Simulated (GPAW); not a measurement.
# A resonance of the S K edge of SiS2 (I-42d) against bond length

The cell was scaled uniformly, with the atoms at fixed fractional places, and the S K spectrum of atom 1 (2 Si at 2.13 Å (bent, 109°, site symmetry 2) at V × 1) was computed each time (GPAW, LDA, full core hole (charged cell), 6-atom cell with 5.4 Å between holes, 5×5×5 k points, dipole transitions, Gaussian full width 0.9 eV up to 4 eV, rising linearly to 3.5 eV at 25 eV). One of the maxima over 12 eV that can be followed through the series is drawn at random; its energy counts from each run's own zero, the lowest empty level, and is refined by a parabola through three grid points.

| volume | nearest distance R (Å) | maximum (eV) |
| --- | --- | --- |
| V × 0.94 | 2.087 | 17.52 |
| V × 0.97 | 2.109 | ? |
| V × 1 | 2.131 | 16.92 |
| V × 1.09 | 2.193 | 16.64 |

A scattering resonance should follow E = a + b/R². Fit this to the given rows and predict the maximum at V × 0.97.

With x = 1/R²: 0.22959, 0.22021 and 0.20793 Å⁻², mean 0.21924; the mean of E is 17.027 eV. Σ(x − x̄)(E − Ē) = 0.009376 and Σ(x − x̄)² = 0.000236, so b = 39.7 eV Å² and a = 17.027 − 39.7 × 0.21924 = 8.32 eV. The line passes the given rows within 0.15 eV. At R = 2.109 Å, x = 0.22483 and E = 17.25 eV. The run gives 17.20 eV: the interpolation misses by +0.05 eV, against a total move of 0.88 eV over the series. The offset a shouldn't be read as the rule's energy origin: the zero itself moves with volume. Over so small a range of R any smooth trend fits this form. The holes are only 5.4 Å apart, so the shape is probably not converged with cell size; no larger cell was run here. The mesh is coarse (0.29 Å⁻¹ between points), so small maxima may be mesh ripples.

Measured cost of this study's runs, whether or not they are used above (GPAW, LDA, SiS2, 6 atoms, cutoff 430 eV), all on 2 MPI ranks of Arm Neoverse V1, shared host:

| run | k-mesh | spectrum's k-mesh | empty bands | core hole | wall time |
| --- | --- | --- | --- | --- | --- |
| SCF | 5×5×5 | – | – | – | 40 s |
| core-level spectrum | 4×4×4 | 5×5×5 | 79 | FCH | 3.5 min |
| core-level spectrum | 4×4×4 | 5×5×5 | 75 | FCH | 3.2 min |
| core-level spectrum | 4×4×4 | 5×5×5 | 77 | FCH | 3.4 min |
| core-level spectrum | 4×4×4 | 5×5×5 | 86 | FCH | 4.1 min |

[Hosts, paths, dates, database ids (printed as entryN), source tags and the programs' standing remarks are cut or masked in the printed files.]

[Lists of maxima count a maximum above −3 eV only where it reaches 4 % of the highest in the window and stands out from its surroundings by 2 % of it (1.5 % where it reaches 55 %); shoulders and weaker maxima are passed over, and of the rest the first, up to two pre-edge ones and the few strongest are named.]
